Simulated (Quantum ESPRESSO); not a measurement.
Entries from a set of simulations; values are calculated unless marked as measured.

### LiTi2O4 (Fd-3m): the Ti K absorption edge

It takes space group Fd-3m (No. 227, cubic). The conventional cell has a = 8.391 Å, b = 8.391 Å, c = 8.391 Å, α = 90.00°, β = 90.00°, γ = 90.00°. Nearest to Ti lie 6 O at 1.98 Å. Nearest to O lie 3 Ti at 1.98 Å and 1 Li at 2.03 Å. Nearest to Li lie 4 O at 2.03 Å. Farther neighbours and most contacts between anions are not listed.

* method: X-ray absorption near-edge structure, plane-wave PAW PBEsol, one-electron final states by a Lanczos continued fraction (and 3 further levels or steps)
* program: Quantum ESPRESSO 7.5
* settings of one run: absorber element Ti, edge K, core hole XCH, operator dipole, 5×5×5 k-mesh, broadening Lorentzian half width 0.4 eV, core width tabulated 0.94 eV, cutoff 50 Ry, hole distance 5.933 Å
* notes: 2 further runs of this session are left out of this account as redundant. The unit cell’s mesh shows no gap over 0.35 eV. That is right for a metallic compound; for a small-gap or correlated insulator it would be the fault of the functional or of the assumed magnetic order, and the hole would be screened too well. The holes are only 5.9 Å apart, so the shape is probably not converged with cell size; no larger cell was run here. The structure is a published determination, not relaxed.
* absorber and edge: Ti K, atom 1 of the ground-state input (counted from 1)
* surroundings: 6 O at 1.98 Å (distorted octahedral, site symmetry -3m)
* highest intensity below 24 eV: 19.0 eV above the zero, height 4.15
* photon energy of the zero, with the added terms: 4956.6 eV (raw 4979.5 eV; PBEsol puts this hole about 6 eV below PBE, itself good to a few eV)

The Ti K edge of atom 1, with 6 O at 1.98 Å (distorted octahedral, site symmetry -3m), has its highest intensity of the first 24 eV at 19.0 eV above the zero, near 4976 eV in photon energy (PBEsol puts this hole about 6 eV below PBE, itself good to a few eV), 4.1 times the mean level of the first 20 eV (Lorentzian half width 0.4 eV). With each curve scaled to its own mean, the area from −2 to 6 eV with the hole is 0.7 against 0.8, and the centre of weight from −1 to 20 eV moves by +0.1 eV (first and strongest maxima below 20 eV: 0.9 eV (0.17), 6.7 eV (0.35), 12.8 eV (1.42), 15.4 eV (1.50) and 19.1 eV (4.16) without the hole, 1.2 eV (0.17), 12.8 eV (1.45), 15.5 eV (1.60) and 19.0 eV (4.15) with it): the near-edge weight falls against the higher-lying part.

Measured cost of this study's runs, whether or not they are used above (PBEsol, LiTi2O4, 14 atoms), on shared hosts:

| program | run | k-mesh | cutoff | core hole | hardware | runs | wall time |
| --- | --- | --- | --- | --- | --- | --- | --- |
| Quantum ESPRESSO's pw.x | SCF | 6×6×6 | 50 Ry | – | 4 MPI ranks of Intel Xeon 6975P-C (Granite Rapids) | 1 | 1.7 min |
| Quantum ESPRESSO's xspectra.x | absorption spectrum | 5×5×5 | 50 Ry | – | 4 MPI ranks of Intel Xeon 6975P-C (Granite Rapids) | 1 | 85 s |
| Quantum ESPRESSO's xspectra.x | a stored spectrum broadened anew | 5×5×5 | 50 Ry | – | 1 thread of Intel Xeon 6975P-C (Granite Rapids) | 1 | 2.3 s |
| Quantum ESPRESSO's pw.x | SCF | 5×5×5 | 50 Ry | – | 4 MPI ranks of Intel Xeon 6975P-C (Granite Rapids) | 1 | 72 s |
| Quantum ESPRESSO's ld1.x | pseudopotential | – | – | XCH | 1 thread of Intel Xeon 6975P-C (Granite Rapids) | 1 | 0.91 s |
| Quantum ESPRESSO's pw.x | SCF | 5×5×5 | 50 Ry | XCH | 4 MPI ranks of Intel Xeon 6975P-C (Granite Rapids) | 2 | 76 s each |
| Quantum ESPRESSO's xspectra.x | absorption spectrum | 5×5×5 | 50 Ry | XCH | 4 MPI ranks of Intel Xeon 6975P-C (Granite Rapids) | 1 | 84 s |
| Quantum ESPRESSO's xspectra.x | a stored spectrum broadened anew | 5×5×5 | 50 Ry | XCH | 1 thread of Intel Xeon 6975P-C (Granite Rapids) | 1 | 2.1 s |
| Quantum ESPRESSO's pw.x | SCF (altered settings) | 5×5×5 | 50 Ry | XCH | 4 MPI ranks of Intel Xeon 6975P-C (Granite Rapids) | 1 | 92 s |
| Quantum ESPRESSO's xspectra.x | absorption spectrum (altered settings) | 3×3×3 | 50 Ry | XCH | 4 MPI ranks of Intel Xeon 6975P-C (Granite Rapids) | 1 | 21 s |

Each time is that of one step. Some steps read the files of earlier runs, which need not all be listed here.

[Hosts, paths, dates, database ids (printed as entryN), source tags and the programs' standing remarks are cut or masked in the printed files.]

[Lists of maxima count a maximum above −3 eV only where it reaches 4 % of the highest in the window and stands out from its surroundings by 2 % of it (1.5 % where it reaches 55 %); shoulders and weaker maxima are passed over, and of the rest the first, up to two pre-edge ones and the few strongest are named.]
